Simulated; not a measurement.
# Cd_Si (+1) in a 72-atom cell of SiO2 (P3_121), part 2 of 2

One charge state (+1) of a substitutional impurity in SiO2 (P3_121), run in a cell of 72 host atoms with 1 Si taken out and 1 Cd put in.

Plane-wave PAW DFT, r2SCAN; relaxation and single points of a defect supercell at fixed charge in a uniform background.

So far: Set-up; Geometry, r2SCAN.

## (3) Levels and charges at this geometry

Level of this step: plane-wave PAW DFT, r2SCAN; single point of a charged defect supercell on the structure relaxed with r2SCAN; PAW set soft_1.

The relaxed structure is kept and the sampling changed to a 2×2×2 shifted mesh. This run also reports how far each state near the gap is spread, and the spin density at the nuclei.

The sampling is now a 2×2×2 shifted mesh.

qp1_M1.point/input.yaml

```yaml
crystal:
  checkpoint: "../qp1_M1.relax.run"
  host: checkpoint
total_charge: 1
basis:
  ecutwfc: 500
  xc_grid: 2
hamiltonian:
  xc: r2scan
  pseudopotentials: { kind: paw, paw: { folder: soft_1 } }
kpoints:
  mp_grid: { grid: [2, 2, 2], shift: [0.5, 0.5, 0.5] }
magnetization:
  spin_polarized: true
  initial_magnetization: 1
  spin_locking: { lock_magnetization: hard }
scf:
  occupations: { method: fermi_dirac, width: 0.01 }
  max_iter: 80
output:
  forces: true
  eigenvalues: true
  charged_corrections:
    epsilon: [2.49, 2.49, 2.52]
    static_epsilon: [4.64, 4.64, 4.86]
    defect_position: [0.265514, 0.265514, 0.5]
  eigenstates: { localisation: true }
  populations: true
  efg: {}
checkpoint:
  read: "../qp1_M1.relax.run"
  write: "../qp1_M1.point.run"
  compress: false
  write_wavefunctions: false
  write_every: 100000
```

On the command line:

```console
$ dft run input.yaml --threads 4 --pin off --max-ram 15073MiB --backend cpu --events-out ev --progress --plain --runs-dir out
```

Numbers of over 12 decimals in the logs are rounded to 6 here.

Output:

```text
[...]
crystal.checkpoint: the structure is that of <dir>, a `relax` run, at its step 18: its result, under r2scan at a charge of 1 e; 72 atoms read, 0 with a starting moment; crystal.structure_sha256 for this input is
Cd: output.efg is read without spin–orbit coupling, which moves field gradients at and beside such atoms by some per cent and up to a factor of two; PAW files take it under magnetization.noncollinear and magnetization.spin_orbit
[...]
Crystal: 72 atoms, lattice volume = 908.797 Å³
Basis set: ecut = 500 eV, 23025 PW (Γ), exchange–correlation on 144×144×160 points (8 copies of the dense FFT grid, shifted against one another)
Bands: 272, of which v1, the nominal top of the filled ones, is band 200 counted from 1 (199 counted from 0)
Symmetry: 1 space group operations
[...]
k-points: 4 of 8 (time reversal used)
[...]
Stability of the state it starts from, as read at its close in the collinear treatment: not read, because the mixer in use, unlike msr1, does not test its closes by its own steps (another_mixer); its run was given moments
Starting moments: Σ|m| = 1 μB on 72 of 72 sites; this step starts from the density that it was given
[...]
SCF iter  11: F=-50343.043239 eV  HF=-50343.043239 eV  |F-HF|=2.16e-8  |Δ(HF+E_count)|=   5.94e-8  Δρ=2.27e-6 (↑1.01e-6 ↓2.27e-6)  dr2=6.76e-8  dr2_τ=8.60e-10  dr2_m=7.06e-9  M=1.000 μB ∫|m|=3.300 μB  ethr=2.51e-11  ⟨swp⟩=7.2  Hψ=8389  notcnv=0
SCF 1 converged in 11 iterations: F = -50343.043239 eV  dr2 = 6.76e-8
[...]
this state was not tested for a lower state beside it, because the mixer in use, unlike msr1, does not test its closes by its own steps (another_mixer; see scf.mixing.algorithm and scf.lower_state_search)
SCF converged after 11 iterations
Magnetization: 1.0000 μB (200.0000 up, 199.0000 down)
Absolute magnetization: 3.3031 μB (∫|ρ↑−ρ↓|, with the PAW one-centre terms)
[...]
Per-site moments (μB) at R_I (Å): [(-0.000167162, 0.667216), (-0.00228411, 0.660467), (-0.000134487, 0.663511), [... 69 left out ...]
Free energy (F): -50343.043239 eV
[...]
Internal energy: -50343.043239 eV  (E = F + TS)
E sigma→0 (E₀):  -50343.043239 eV
Entropy (-TS):   -0.000000 eV (-0.000 meV/atom)
Fermi energy:    2.779812 (↑ 2.688965, ↓ 2.779812) eV
[...]
--- Forces (eV/Å), atoms counted from 1 ---
  atom   1  Si     0.00481798     0.00250986     0.00618203
  atom   2  Si     0.00486558     0.00212714    -0.00965162
  [... 1 atom left out ...]
  atom   4  O     -0.00467627    -0.00198890    -0.00212198
  [... 4 atoms left out ...]
  atom   9  O      0.00677260     0.00035363     0.00731124
  atom  10  Cd    -0.00161576    -0.00431568    -0.00358081
  [... 1 atom left out ...]
  atom  12  Si    -0.01136896    -0.00334979     0.01100917
  [... 1 atom left out ...]
  atom  14  O     -0.00381412     0.00745897     0.00914382
  [... 1 atom left out ...]
  atom  16  O     -0.00239394    -0.00825937    -0.00841414
  [... 15 atoms left out ...]
  atom  32  O     -0.00435198     0.00175415     0.00034201
  [... 5 atoms left out ...]
  atom  38  Si    -0.00497563    -0.00034971    -0.01191386
  [... 6 atoms left out ...]
  atom  45  O     -0.00129761    -0.00145261    -0.00140577
  [... 27 atoms left out ...]
  max |Σ_I F_I| component: 2.51e-3 eV/Å
--- PAW observables at the nuclei: V_zz in 10²¹ V/m², potentials from the cell's mean, atoms counted from 1 ---
  [... 2 lines on atoms farther from the defect left out ...]
  atom   2  Si V_zz =    -1.305554   η = 0.5437   by run symmetry: allowed
            electrostatic potential = -1354.631044 V   contact ρ = 12845.813499 e/Å³   contact ρ_s (e/Å³): all electrons -0.186711, valence -0.180989
  [... 2 lines on atoms farther from the defect left out ...]
  atom   4  O  V_zz =    +9.757151   η = 0.7133   by run symmetry: allowed
[...]
atom   9  O  V_zz =   +18.968897   η = 0.4204   by run symmetry: allowed
[...]
atom  10  Cd V_zz =    +7.828830   η = 0.5219   by run symmetry: allowed
[...]
atom  12  Si V_zz =    -1.332553   η = 0.5308   by run symmetry: allowed
[...]
atom  14  O  V_zz =   +19.166283   η = 0.4042   by run symmetry: allowed
[...]
atom  16  O  V_zz =   +10.061528   η = 0.7216   by run symmetry: allowed
[...]
atom  32  O  V_zz =    +8.565560   η = 0.2508   by run symmetry: allowed
[...]
atom  38  Si V_zz =    +2.602482   η = 0.6333   by run symmetry: allowed
[...]
atom  45  O  V_zz =    +8.552149   η = 0.2429   by run symmetry: allowed
[...]
F Makov-Payne    = n/a  (the rows are of the electrons' constant alone; dft place-levels tells what screens the charge)
[...]
--- Band table (eV; the first three rows and the last of 8) ---
[...]
[... further k-points left out ...]
--- Löwdin populations: 72 sites ---
  site symbol       q [e]    m [muB]
     0     Si      2.1914    -0.0016
     1     Si      2.2301    -0.0180
  [... 1 atom left out ...]
     3      O      6.7413     0.4221
  [... 4 atoms left out ...]
     8      O      6.5438     0.7968
     9     Cd     18.3656     0.0171
  [... 1 atom left out ...]
    11     Si      2.2307    -0.0170
  [... 1 atom left out ...]
    13      O      6.5378    -0.8067
  [... 1 atom left out ...]
    15      O      6.7488     0.4154
  [... 15 atoms left out ...]
    31      O      6.7841     0.0128
  [... 5 atoms left out ...]
    37     Si      2.2119    -0.0306
  [... 6 atoms left out ...]
    44      O      6.7840     0.0178
  [... 27 atoms left out ...]
  spilling = 0.012941 (of n_electrons = 399.000000)
```

Run time: 5.1 min. Hardware: 4 threads of Arm Neoverse V1, shared host; peak memory 6.5 GiB.

In the SCF lines HF is the Harris–Foulkes energy and dr2 the Hartree energy of the density residual, in eV; the loop may stop once dr2 is under the threshold and the program's other checks hold. Hψ counts applications of the Hamiltonian.

Under r2SCAN at a 2×2×2 shifted mesh the largest force component on this structure is 0.01 eV/Å.

States next to the filling edge at the first k-point, on the run's own zero (eigenstates.tsv). The participation number counts the atoms that a state is spread over, of 72; bands count from 0.

| spin | band | energy (eV) | occupation | participation | largest share on | share |
| --- | --- | --- | --- | --- | --- | --- |
| down | 193 | 2.128 | 1.00 | 35.1 | O61 | 0.05 |
| down | 194 | 2.165 | 1.00 | 26.9 | O63 | 0.07 |
| down | 195 | 2.200 | 1.00 | 25.8 | O68 | 0.09 |
| down | 196 | 2.217 | 1.00 | 16.5 | O16 | 0.16 |
| down | 197 | 2.251 | 1.00 | 24.0 | O4 | 0.11 |
| down | 198 | 2.630 | 1.00 | 4.9 | O16 | 0.32 |
| down | 199 | 2.926 | 0.00 | 5.2 | O4 | 0.31 |
| down | 200 | 3.164 | 0.00 | 2.9 | O9 | 0.56 |
| down | 201 | 8.830 | 0.00 | 8.0 | Cd10 | 0.30 |
| down | 202 | 9.914 | 0.00 | 58.2 | Cd10 | 0.05 |
| down | 203 | 10.233 | 0.00 | 48.4 | O40 | 0.04 |
| up | 194 | 2.085 | 1.00 | 32.1 | O13 | 0.08 |
| up | 195 | 2.107 | 1.00 | 28.3 | O59 | 0.08 |
| up | 196 | 2.161 | 1.00 | 29.1 | O36 | 0.07 |
| up | 197 | 2.185 | 1.00 | 30.5 | O16 | 0.06 |
| up | 198 | 2.196 | 1.00 | 32.7 | O25 | 0.06 |
| up | 199 | 2.273 | 1.00 | 30.3 | O16 | 0.07 |
| up | 200 | 3.106 | 0.00 | 1.9 | O14 | 0.71 |
| up | 201 | 8.741 | 0.00 | 7.4 | Cd10 | 0.32 |
| up | 202 | 9.898 | 0.00 | 59.5 | Cd10 | 0.04 |
| up | 203 | 10.220 | 0.00 | 47.9 | O40 | 0.04 |
| up | 204 | 10.510 | 0.00 | 52.4 | O5 | 0.04 |

Under r2SCAN at the first k-point of a 2×2×2 shifted mesh, the highest filled state is spin down, spread over 5 of 72 atoms, and the lowest empty one, 0.30 eV above it, is spin down, spread over 5 of 72 atoms.

Löwdin populations of the atoms near the centre, and their excess over far atoms of the same element, which can also hold differences between inequivalent host sites (the log counts sites from 0):

| atom | distance from the centre (Å) | electrons | excess |
| --- | --- | --- | --- |
| Cd10 | 0.15 | 18.366 | - |
| O4 | 1.97 | 6.741 | -0.043 |
| O16 | 1.98 | 6.749 | -0.035 |
| O9 | 2.23 | 6.544 | -0.240 |
| O14 | 2.25 | 6.538 | -0.246 |
| Si12 | 3.16 | 2.231 | 0.037 |
| Si2 | 3.16 | 2.230 | 0.037 |
| O32 | 3.32 | 6.784 | 0.000 |

The largest moments in the atoms' spheres: O14 -0.60, O9 0.59, O4 0.31, O16 0.30, O42 0.08, O35 -0.08 μB.

## (4) Outcome

```yaml
charge: +1
total_moment: 1.00 μB, locked in the input
energy_gained_in_the_first_finished_relaxation_of_this_state_as_set_up: 15.10 eV, from the randomly displaced start
largest_displacement_from_the_ideal_sites: 0.68 Å
neighbours_of_cd10: O 2.06, O 2.06, O 2.14, O 2.14, Si 3.24, Si 3.24 Å
move_of_cd10_off_its_site: 0.16 Å
highest_filled_state_at_the_first_k_point: spin down, spread over 5 of 72 atoms
lowest_empty_state_at_the_first_k_point: 0.30 eV above it, spin down, spread over 5 of 72 atoms
largest_moment_in_an_atom_s_sphere: -0.60 μB on O14; 1 other comes within a tenth of that
```

In words: At charge +1 the cell relaxes by 15.10 eV from its start (a figure that depends in part on that start) in its first finished relaxation; after the last one (r2SCAN) atoms stand up to 0.68 Å from the ideal sites; at the first k-point the highest filled state is spread over 5 of 72 atoms and the lowest empty one lies 0.30 eV above it. The energy fell by 15.098 eV from the randomly displaced start; against the sites as typed, O14 ends farthest off, by 0.68 Å, once the mean shift is taken out. Limits: r2SCAN makes the gap too small and tends to spread out bound carriers; spin–orbit coupling, which can matter with heavy atoms, is left out.

[Logs are printed without paths, hosts, clocks, repeated set-up lines and the standing remarks that a program may print on its own settings, such as how far it seeks lower states.]

[Hosts, paths, dates, database ids (printed as entryN), source tags and the programs' standing remarks are cut or masked in the printed files.]

[A defect's name tells the site on which it was built; relaxed atoms can leave that site.]

[For some hosts the program warned that the k-mesh of the response run may be too coarse for force constants and the static dielectric constant; such warnings are not shown here.]
